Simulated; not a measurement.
Polymorphs of ZnS told apart by optics

Method, alike for all: unnamed code, PBE, independent particles, without spin-orbit coupling, line width 0.1 eV (Gaussian).

Structure 1:

It takes space group F-43m (No. 216, cubic). Conventional cell: a = 5.404 Å, b = 5.404 Å, c = 5.404 Å, α = 90.00°, β = 90.00°, γ = 90.00°. Zn on site c is surrounded by 4 S at 2.34 Å. S on site a is surrounded by 4 Zn at 2.34 Å.

Structure 2:

Symmetry: P6_3mc, No. 186, hexagonal system. Conventional cell: a = 3.811 Å, b = 3.811 Å, c = 6.234 Å, α = 90.00°, β = 90.00°, γ = 120.00°. Zn on site b has 4 S at 2.31 to 2.40 Å as nearest neighbours. Around S on site b lie 4 Zn at 2.31 to 2.40 Å.

Spectrum A:

```csv
E (eV),Im ε
0.00,0.00
0.25,0.00
0.50,0.00
0.75,0.00
1.00,0.00
1.25,0.00
1.50,0.00
1.75,0.00
2.00,0.01
2.25,0.52
2.50,0.84
2.75,1.04
3.00,1.22
3.25,1.43
3.50,1.70
3.75,2.15
4.00,3.27
4.25,6.60
4.50,6.17
4.75,5.67
5.00,5.37
5.25,5.32
5.50,5.77
5.75,12.71
6.00,20.08
6.25,11.78
6.50,9.33
6.75,7.27
7.00,6.39
7.25,7.84
7.50,9.57
7.75,8.89
8.00,7.44
8.25,6.02
8.50,5.03
8.75,4.35
9.00,3.82
9.25,3.25
9.50,2.73
9.75,2.48
10.00,2.43
10.25,2.71
10.50,2.89
10.75,2.50
11.00,2.02
11.25,1.66
11.50,1.57
11.75,1.57
12.00,1.58
```

Spectrum B:

E (eV), Im ε and a bar:
```
     0.00       0.00 
     0.50       0.00 
     1.00       0.00 
     1.50       0.00 
     2.00       0.00 
     2.50       0.63 ##
     3.00       0.98 ##
     3.50       1.26 ###
     4.00       3.55 ########
     4.50       4.39 ###########
     5.00       7.82 ###################
     5.50      11.03 ##########################
     6.00      10.66 #########################
     6.50       9.36 ######################
     7.00      12.55 ##############################
     7.50       8.10 ###################
     8.00       6.22 ###############
     8.50       6.27 ###############
     9.00       3.67 #########
     9.50       3.29 ########
    10.00       3.39 ########
    10.50       2.94 #######
    11.00       1.91 #####
    11.50       1.54 ####
    12.00       1.45 ###
```

Problem. Which spectrum belongs to which structure?

Solution. A is structure 1 (F-43m, 19.7 Å³ an atom): least direct gap 2.11 eV, ε∞ = 6.30 along the first axis, strongest peak along the first axis at 5.94 eV. B is structure 2 (P6_3mc, 19.6 Å³ an atom): least direct gap 2.25 eV, ε∞ = 6.23 along the first axis, strongest peak along the first axis at 6.95 eV.

Wall times in the study that this comes from, which may hold more runs than are used here (PBE, ZnS, cutoff 420 eV), on shared hosts:

| run | atoms | k-mesh | dense mesh | hardware | wall time |
| --- | --- | --- | --- | --- | --- |
| SCF and bands | 2 | 8×8×8 | – | 4 threads of Intel Xeon at 2.50GHz (Skylake/Cascade Lake) | 2.2 s |
| SCF and optical response | 2 | 8×8×8 | 8×8×8 | 4 threads of Intel Xeon at 2.50GHz (Skylake/Cascade Lake) | 7 s |
| SCF and bands | 4 | 7×7×4 | – | 4 threads of Arm Neoverse V1 | 2.6 s |
| SCF and optical response | 4 | 7×7×4 | 9×9×4 | 4 threads of Arm Neoverse V1 | 49 s |

[Logs are printed without paths, hosts, clocks, repeated set-up lines and the standing remarks that a program may print on its own settings, such as how far it seeks lower states.]
